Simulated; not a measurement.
# Lu_Al (0) in a 80-atom cell of Al2O3 (R-3c)

One charge state (0) of a substitutional impurity in Al2O3 (R-3c), run in a cell of 80 host atoms with 1 Al taken out and 1 Lu put in.

Calculated with an electronic-structure code; plane-wave PAW DFT, PBEsol; relaxation and single points of a defect supercell.

## 1. The starting structure

The cell holds 80 atoms: 31 Al, 1 Lu and 48 O. Its edges and angles: a = 10.278 Å, b = 10.278 Å, c = 10.278 Å, α = 55.3°, β = 55.3°, γ = 55.3°. It derives from Al2O3 (space group R-3c). Nearest the centre at fractional (0.426, 0.426, 0.426): Lu2 at 0.00 Å, O49 at 1.86 Å, O20 at 1.86 Å, O26 at 1.86 Å, O47 at 1.97 Å, O25 at 1.97 Å, O18 at 1.97 Å, Al1 at 2.66 Å.

As a file:

```xyz
80
Lattice="4.7733 2.7559 8.6752 -4.7733 2.7559 8.6752 0.0000 -5.5117 8.6752" Properties=species:S:1:pos:R:3 pbc="T T T"
Al    0.0000    0.0000    8.4317
Lu    0.0000    0.0000   11.0876
Al    0.0000    0.0000    1.9253
Al    0.0000    0.0000    4.5811
O     0.9268   -1.3779    5.4220
O     1.6567    0.1137    7.5908
O    -1.6567   -0.1137    5.4220
O     0.7299    1.4916    5.4220
O    -0.7299   -1.4916    7.5908
O    -0.9268    1.3779    7.5908
Al    0.0000   -2.7559   12.7694
Al    0.0000   -2.7559   15.4252
Al    0.0000   -2.7559    6.2629
Al    0.0000   -2.7559    8.9188
O     0.9268   -4.1338    9.7597
O     1.6567   -2.6422   11.9285
O    -1.6567   -2.8696    9.7597
O     0.7299   -1.2642    9.7597
O    -0.7299   -4.2475   11.9285
O    -0.9268   -1.3779   11.9285
Al   -2.3867    1.3779   12.7694
Al   -2.3867    1.3779   15.4252
Al   -2.3867    1.3779    6.2629
Al   -2.3867    1.3779    8.9188
O    -1.4598    0.0000    9.7597
O    -0.7299    1.4916   11.9285
O    -4.0434    1.2642    9.7597
O    -1.6567    2.8696    9.7597
O    -3.1166   -0.1137   11.9285
O    -3.3135    2.7559   11.9285
Al   -2.3867   -1.3779   17.1070
Al   -2.3867   -1.3779   19.7628
Al   -2.3867   -1.3779   10.6005
Al   -2.3867   -1.3779   13.2564
O    -1.4598   -2.7559   14.0973
O    -0.7299   -1.2642   16.2661
O    -4.0434   -1.4916   14.0973
O    -1.6567    0.1137   14.0973
O    -3.1166   -2.8696   16.2661
O    -3.3135    0.0000   16.2661
Al    2.3867    1.3779   12.7694
Al    2.3867    1.3779   15.4252
Al    2.3867    1.3779    6.2629
Al    2.3867    1.3779    8.9188
O     3.3135    0.0000    9.7597
O     4.0434    1.4916   11.9285
O     0.7299    1.2642    9.7597
O     3.1166    2.8696    9.7597
O     1.6567   -0.1137   11.9285
O     1.4598    2.7559   11.9285
Al    2.3867   -1.3779   17.1070
Al    2.3867   -1.3779   19.7628
Al    2.3867   -1.3779   10.6005
Al    2.3867   -1.3779   13.2564
O     3.3135   -2.7559   14.0973
O     4.0434   -1.2642   16.2661
O     0.7299   -1.4916   14.0973
O     3.1166    0.1137   14.0973
O     1.6567   -2.8696   16.2661
O     1.4598    0.0000   16.2661
Al    0.0000    2.7559   17.1070
Al    0.0000    2.7559   19.7628
Al    0.0000    2.7559   10.6005
Al    0.0000    2.7559   13.2564
O     0.9268    1.3779   14.0973
O     1.6567    2.8696   16.2661
O    -1.6567    2.6422   14.0973
O     0.7299    4.2475   14.0973
O    -0.7299    1.2642   16.2661
O    -0.9268    4.1338   16.2661
Al    0.0000    0.0000   21.4446
Al    0.0000    0.0000   24.1004
Al    0.0000    0.0000   14.9382
Al    0.0000    0.0000   17.5940
O     0.9268   -1.3779   18.4349
O     1.6567    0.1137   20.6037
O    -1.6567   -0.1137   18.4349
O     0.7299    1.4916   18.4349
O    -0.7299   -1.4916   20.6037
O    -0.9268    1.3779   20.6037
```

The host's dielectric constants go in as inputs: (3.29, 3.29, 3.26) for the electrons alone, (9.66, 9.66, 11.75) with the ions, from a response run on this crystal (DFPT, PBEsol) at that run's own cell.

The cell's shortest repeat is 9.5 Å.

## 2. Geometry, PBEsol

Each atom starts 0.05 Å or so off its site in a random direction: a symmetric start keeps its symmetry, and would miss off-centre moves and Jahn–Teller distortions. Forces are taken at one point at (¼, ¼, ¼).

The input, q0.relax/input.yaml:

```yaml
crystal:
  lattice:
    - [2.38665266, 1.37793456, 4.33762254]
    - [-2.38665266, 1.37793456, 4.33762254]
    - [0.0, -2.75586912, 4.33762254]
  atoms:
    - { symbol: Al, position: [0.6479532, 0.6479532, 0.6479532] }
    - { symbol: Al, position: [0.8520468, 0.8520468, 0.8520468] }
    - { symbol: Al, position: [0.1479532, 0.1479532, 0.1479532] }
    - { symbol: Al, position: [0.3520468, 0.3520468, 0.3520468] }
    - { symbol: O, position: [0.44416831, 0.05583169, 0.75] }
    - { symbol: O, position: [0.94416831, 0.25, 0.55583169] }
    - { symbol: O, position: [0.05583169, 0.75, 0.44416831] }
    - { symbol: O, position: [0.75, 0.44416831, 0.05583169] }
    - { symbol: O, position: [0.25, 0.55583169, 0.94416831] }
    - { symbol: O, position: [0.55583169, 0.94416831, 0.25] }
  supercell: [2, 2, 2]
  defects: [{ substitution: { at: 1, symbol: Lu } }]
basis:
  ecutwfc: 420
  xc_grid: 2
hamiltonian:
  xc: pbesol
  pseudopotentials: { kind: paw, paw: { folder: soft_1 }, xc_functional: pbe }
kpoints:
  mp_grid: { grid: [1, 1, 1], shift: [0.25, 0.25, 0.25] }
scf:
  occupations: { method: fixed }
  max_iter: 60
output:
  forces: true
  charged_corrections: { epsilon: [3.29, 3.29, 3.26], static_epsilon: [9.66, 9.66, 11.75] }
relax:
  f_tol: 0.02
  max_steps: 80
  random_displacement: { amplitude: 0.05, seed: 567 }
checkpoint:
  write: "../q0.relax.run"
  compress: false
  write_wavefunctions: true
  write_every: 100000
```

The run is started by

```
$ dft run input.yaml --threads 4 --pin off --max-ram 7536MiB --backend cpu --events-out ev --progress --plain --runs-dir out
```

Numbers of over 12 decimals in the logs are rounded to 6 here.

Log:

```text
[... repeated set-up lines and file paths are left out, and long positions are rounded to six places ...]
Engine: dft, aarch64-unknown-linux-gnu
Pseudopotentials: kind: paw
Pseudopotential: Al, paw, valence charge 3, recommended cutoff 420 eV (normal), soft_1/Al.paw
Pseudopotential: Lu, paw, valence charge 25, recommended cutoff 420 eV (normal), soft_1/Lu.paw
Pseudopotential: O, paw, valence charge 6, recommended cutoff 420 eV (normal), soft_1/O.paw
Functional definition: PBEsol
  exchange = pbesol_x
  correlation = pbesol_c
Crystal: 80 atoms, lattice volume = 684.717 Å³
Basis set: ecut = 420 eV, 13355 PW (Γ), exchange–correlation on 144×144×144 points (8 copies of the dense FFT grid, shifted against one another)
Bands: 283, of which v1, the nominal top of the filled ones, is band 203 counted from 1 (202 counted from 0)
Symmetry: 1 space group operations
k-points: 1
Non-local potential: Al, projectors of the file, l = 0: 2, l = 1: 2, l = 2: 1
Non-local potential: Lu, projectors of the file, l = 0: 3, l = 1: 2, l = 2: 2, l = 3: 3
Non-local potential: O, projectors of the file, l = 0: 2, l = 1: 2, l = 2: 1
PAW form: soft (Blöchl's): semilocal exchange-correlation on the pseudo side does not see the compensation charge
PAW frozen core: Al, regenerated for the run's functional, and the local potential with it (the file was generated under x = pbe(κ = 0.804, μ = 0.219515), c = pbe(β = 0.066725))
PAW frozen core: Lu, regenerated for the run's functional, and the local potential with it (the file was generated under x = pbe(κ = 0.804, μ = 0.219515), c = pbe(β = 0.066725))
PAW frozen core: O, regenerated for the run's functional, and the local potential with it (the file was generated under x = pbe(κ = 0.804, μ = 0.219515), c = pbe(β = 0.066725))
PAW one-centre angular grid: Al, 110 points (default); XC on 64 Gauss nodes
PAW one-centre angular grid: Lu, 590 points (default); XC on 64 Gauss nodes
PAW one-centre angular grid: O, 110 points (default); XC on 64 Gauss nodes
Initial density: superposition of atomic densities (chi_scale 0.1, normalization cell, long waves kept (reshape's long-wave potential 0.63 eV rms))
Initial wavefunctions: pseudopotential atomic-orbital guess
Functional: x = pbesol(κ = 0.804, μ = 0.123457), c = pbesol(β = 0.046)
SCF iter   1: F=—  HF=-57969.180590 eV  |F-HF|=—  |Δ(HF+E_count)|=         —  Δρ=1.61e-1  dr2=5.01e2  ethr=3.10e-3  ⟨swp⟩=4.0  Hψ=1108  notcnv=0  defer=77
preconditioner: auto → Resta (q_TF=auto, 2.501 Å⁻¹)  ε∞=3.4  [insulator: Δε(μ)=0.084 eV  Ē_g=18.215 eV  n_scr=174 (ndim 8)  ℏωp=28.3 eV  f_vac=0.000  ε∞_Penn≈3.4]
SCF iter   2: F=—  HF=-57948.304941 eV  |F-HF|=—  |Δ(HF+E_count)|=    2.09e1  Δρ=5.75e-1  dr2=2.70e3  ethr=3.10e-3  ⟨swp⟩=10.0  Hψ=738  notcnv=0  defer=75  recentre
SCF iter   3: F=—  HF=-57952.495416 eV  |F-HF|=—  |Δ(HF+E_count)|=    4.19e0  Δρ=1.11e-1  dr2=1.16e2  ethr=3.10e-3  ⟨swp⟩=3.0  Hψ=706  notcnv=0  defer=77
SCF iter   4: F=—  HF=-57933.842002 eV  |F-HF|=—  |Δ(HF+E_count)|=    1.87e1  Δρ=8.01e-2  dr2=5.93e1  ethr=3.10e-3  ⟨swp⟩=3.0  Hψ=500  notcnv=0  defer=77
SCF iter   5: F=—  HF=-57919.613960 eV  |F-HF|=—  |Δ(HF+E_count)|=    1.42e1  Δρ=5.46e-2  dr2=2.14e1  ethr=3.10e-3  ⟨swp⟩=4.0  Hψ=504  notcnv=0  defer=77
SCF iter   6: F=—  HF=-57913.553405 eV  |F-HF|=—  |Δ(HF+E_count)|=    6.06e0  Δρ=2.96e-2  dr2=5.38e0  ethr=3.10e-3  ⟨swp⟩=4.0  Hψ=507  notcnv=0  defer=76
SCF iter   7: F=—  HF=-57912.251649 eV  |F-HF|=—  |Δ(HF+E_count)|=    1.30e0  Δρ=1.99e-2  dr2=2.26e0  ethr=1.33e-3  ⟨swp⟩=4.0  Hψ=504  notcnv=0  defer=78
SCF iter   8: F=—  HF=-57911.699329 eV  |F-HF|=—  |Δ(HF+E_count)|=   5.52e-1  Δρ=1.07e-2  dr2=6.86e-1  ethr=5.56e-4  ⟨swp⟩=4.0  Hψ=421  notcnv=0  defer=78
SCF iter   9: F=—  HF=-57911.548970 eV  |F-HF|=—  |Δ(HF+E_count)|=   1.50e-1  Δρ=7.16e-3  dr2=2.98e-1  ethr=1.69e-4  ⟨swp⟩=2.0  Hψ=499  notcnv=0  defer=78
SCF iter  10: F=—  HF=-57911.447053 eV  |F-HF|=—  |Δ(HF+E_count)|=   1.02e-1  Δρ=6.57e-4  dr2=3.72e-3  ethr=7.33e-5  ⟨swp⟩=5.0  Hψ=425  notcnv=0  defer=78
SCF iter  11: F=—  HF=-57911.446000 eV  |F-HF|=—  |Δ(HF+E_count)|=   1.05e-3  Δρ=2.97e-4  dr2=4.67e-4  ethr=9.16e-7  ⟨swp⟩=3.0  Hψ=500  notcnv=0  defer=78
SCF iter  12: F=—  HF=-57911.445931 eV  |F-HF|=—  |Δ(HF+E_count)|=   6.99e-5  Δρ=1.02e-4  dr2=5.93e-5  ethr=1.15e-7  ⟨swp⟩=2.0  Hψ=361  notcnv=0  defer=78
SCF iter  13: F=—  HF=-57911.445923 eV  |F-HF|=—  |Δ(HF+E_count)|=   7.19e-6  Δρ=4.56e-5  dr2=1.06e-5  ethr=1.46e-8  ⟨swp⟩=3.0  Hψ=412  notcnv=0  defer=78
SCF iter  14: F=-57911.445920 eV  HF=-57911.445920 eV  |F-HF|=3.29e-7  |Δ(HF+E_count)|=   3.48e-6  Δρ=1.10e-5  dr2=5.81e-7  ethr=2.46e-9  ⟨swp⟩=5.0  Hψ=822  notcnv=0
SCF 1 converged in 14 iterations: F = -57911.445920 eV  dr2 = 5.81e-7
  greatest PAW one-centre occupation: 1.003 electrons in one spin orbital (limit 2), on the Lu atom at site 1 (counted from 0), in its partial waves of l = 1
relax step   1: F+E_penalty+E_count = -57911.44591958 eV  Δ(F+E_penalty+E_count) = +0.000e0 eV  max|allowed force component| = 9.867e0 eV/Å  Δτ_max = 0.0000 Å  (14 SCF iters, dr2 threshold 1.00e-5 eV, accepted)
[... the SCF cycles and remarks between the steps are left out from here to the last step ...]
relax step   2: F+E_penalty+E_count = -57916.65221972 eV  Δ(F+E_penalty+E_count) = -5.206e0 eV  max|allowed force component| = 1.854e0 eV/Å  Δτ_max = 0.1907 Å  (7 SCF iters, dr2 threshold 1.00e-4 eV, accepted)
relax step   3: F+E_penalty+E_count = -57917.67215252 eV  Δ(F+E_penalty+E_count) = -1.020e0 eV  max|allowed force component| = 5.475e-1 eV/Å  Δτ_max = 0.2000 Å  (7 SCF iters, dr2 threshold 1.00e-4 eV, accepted)
relax step   4: F+E_penalty+E_count = -57917.78913834 eV  Δ(F+E_penalty+E_count) = -1.170e-1 eV  max|allowed force component| = 8.538e-2 eV/Å  Δτ_max = 0.0299 Å  (6 SCF iters, dr2 threshold 1.87e-5 eV, accepted)
relax step   5: F+E_penalty+E_count = -57917.79177020 eV  Δ(F+E_penalty+E_count) = -2.632e-3 eV  max|allowed force component| = 8.615e-3 eV/Å  Δτ_max = 0.0065 Å  (6 SCF iters, dr2 threshold 4.56e-7 eV, accepted)
iter 1 solved again at ethr=6.97e-11 eV; its pass at ethr=3.10e-3 eV (dr2=2.83e-7 eV) is discarded
SCF iter   1: F=—  HF=-57917.791766 eV  |F-HF|=—  |Δ(HF+E_count)|=         —  Δρ=6.75e-6  dr2=2.83e-7  ethr=6.97e-11  ⟨swp⟩=1.0  Hψ=642  notcnv=0  defer=75
SCF iter   2: F=—  HF=-57917.791770 eV  |F-HF|=—  |Δ(HF+E_count)|=   4.53e-6  Δρ=4.13e-6  dr2=1.06e-7  ethr=6.97e-11  ⟨swp⟩=2.0  Hψ=411  notcnv=0  defer=75
SCF iter   3: F=-57917.791770 eV  HF=-57917.791770 eV  |F-HF|=2.18e-8  |Δ(HF+E_count)|=   9.77e-9  Δρ=2.01e-6  dr2=2.10e-8  ethr=2.46e-11  ⟨swp⟩=4.0  Hψ=895  notcnv=0
SCF 6 converged in 3 iterations: F = -57917.791770 eV  dr2 = 2.10e-8
relax step   6: F+E_penalty+E_count = -57917.79177024 eV  Δ(F+E_penalty+E_count) = -4.502e-8 eV  max|allowed force component| = 8.696e-3 eV/Å  Δτ_max = 0.0000 Å  (3 SCF iters, accepted)
NSCF: frozen V_eff on 1 k-points
the band table was solved once a step of the walk had ended and its energy, with any forces and stress, was formed, with the checks that follow a solve (1411 applications of the Hamiltonian). They found nothing against the state; [...]
SCF converged after 3 iterations
Free energy (F): -57917.791770 eV
Harris-Foulkes:  -57917.791770 eV  (|F-HF|=2.18e-8)
Internal energy: -57917.791770 eV  (E = F + TS)
E sigma→0 (E₀):  -57917.791770 eV
Fermi energy:    8.222544 eV
--- Per-component energies (eV) ---
  E_band       = 541.090343
  E_kinetic    = 9510.386521
  E_local      = -24657.186700  (includes V_loc(G=0)·N_el)
  E_nonlocal   = 3508.933294
  E_hartree    = 9889.768864
  E_xc         = -4855.866226
  E_vxc        = -5646.228334  (∫ρ·V_xc dr)
  E_paw        = -29027.843204  (= ΣΔE_a)
  E_vpaw       = -1954.383655  (= ΣTr[D̂ρ^β])
  E_aug_tail   = 0.038064  (compensation charges beyond the density's cutoff)
  E_ewald      = -22289.501398
  E_core_change = 3.479015  (= ΣΔE_core)
  E_smearing   = -0.000000  (= −TS)
  E_closure    = 0.000000  (closes the sum)
  Σ components = -57917.791770   (vs F -57917.791770, Δ=0.00e0)
--- Forces (eV/Å), atoms counted from 1 ---
  atom   1  Al     0.00127650    -0.00038204     0.00603255
  atom   2  Lu    -0.00054252    -0.00129697     0.00534800
  [... 15 atoms left out ...]
  atom  18  O      0.00351323    -0.00424898    -0.00241066
  [... 1 atom left out ...]
  atom  20  O     -0.00007289    -0.00098336     0.00341131
  [... 4 atoms left out ...]
  atom  25  O     -0.00446030    -0.00101150    -0.00341800
  atom  26  O     -0.00239270     0.00417994     0.00328727
  [... 20 atoms left out ...]
  atom  47  O      0.00242862     0.00453376    -0.00341844
  [... 1 atom left out ...]
  atom  49  O      0.00221605     0.00007053     0.00429409
  [... 3 atoms left out ...]
  atom  53  Al    -0.00071688     0.00042888    -0.00327746
  [... 9 atoms left out ...]
  atom  63  Al     0.00060001    -0.00220329    -0.00180371
  [... 17 atoms left out ...]
  max |Σ_I F_I| component: 5.41e-5 eV/Å
--- Band table (eV) ---
  k-point 0: bands = ["-44.2225", "-15.6024", "-15.6021", "-15.4244", [... 275 left out ...] "20.7933", "20.8827", "20.9202", "21.0603"]
--- Relaxed structure (6 steps of the walk, 6 accepted, 0 SCFs on fresh bases) ---
  F+E_penalty+E_count = -57917.79177024 eV   max|allowed force component| = 8.696e-3 eV/Å
  atoms:
    - { symbol: Al, position: [0.324161, 0.325268, 0.324886] }
    - { symbol: Lu, position: [0.434164, 0.435257, 0.434888] }
    [... 15 atoms left out ...]
    - { symbol: O, position: [0.377872, 0.210143, 0.529244] }
    [... 1 atom left out ...]
    - { symbol: O, position: [0.250758, 0.473562, 0.654706] }
    [... 4 atoms left out ...]
    - { symbol: O, position: [0.209050, 0.529629, 0.378595] }
    - { symbol: O, position: [0.472479, 0.655053, 0.251496] }
    [... 20 atoms left out ...]
    - { symbol: O, position: [0.528528, 0.378970, 0.209774] }
    [... 1 atom left out ...]
    - { symbol: O, position: [0.653979, 0.251849, 0.473182] }
    [... 3 atoms left out ...]
    - { symbol: Al, position: [0.577962, 0.066099, 0.575111] }
    [... 9 atoms left out ...]
    - { symbol: Al, position: [0.574408, 0.579052, 0.065703] }
    [... 17 atoms left out ...]
```

Elapsed: 57 s, on 4 threads of Arm Neoverse V2, shared host; peak memory 1.5 GiB.

The steps of the relaxation:

```csv
step,energy less that of the first step (eV),largest force component (eV/Å)
1,0.0000,9.8670
2,-5.2063,1.8544
3,-6.2262,0.5475
4,-6.3432,0.0854
5,-6.3459,0.0086
6,-6.3459,0.0087
```

The atoms that moved most (Å, from the sites as typed, ahead of the random displacement, the mean shift of all atoms taken out):

```
atom      dx      dy      dz  length
 O20  -0.131  -0.234   0.035   0.270
 O49   0.268   0.003   0.035   0.270
 O26  -0.136   0.230   0.035   0.270
 Lu2   0.000   0.000   0.228   0.228
 O18   0.076  -0.031  -0.067   0.106
 O25  -0.065  -0.050  -0.067   0.106
 O47  -0.011   0.081  -0.067   0.106
Al11   0.003  -0.065   0.030   0.072
```

The largest force component ends at 0.0087 eV/Å, within the tolerance of 0.02 eV/Å. The energy fell by 6.35 eV, counted from the randomly displaced start.

Neighbours of Lu2 at the end:

```csv
atom,distance (Å)
O26,2.034
O49,2.034
O20,2.034
O47,2.227
O25,2.227
O18,2.227
Al1,2.863
Al53,2.913
Al33,2.913
Al63,2.913
```

[end of part 1 of 2]

[Logs are printed without paths, hosts, clocks, repeated set-up lines and the standing remarks that a program may print on its own settings, such as how far it seeks lower states.]

[Hosts, paths, dates, database ids (printed as entryN), source tags and the programs' standing remarks are cut or masked in the printed files.]

[A defect's name tells the site on which it was built; relaxed atoms can leave that site.]

[For some hosts the program warned that the k-mesh of the response run may be too coarse for force constants and the static dielectric constant; such warnings are not shown here.]
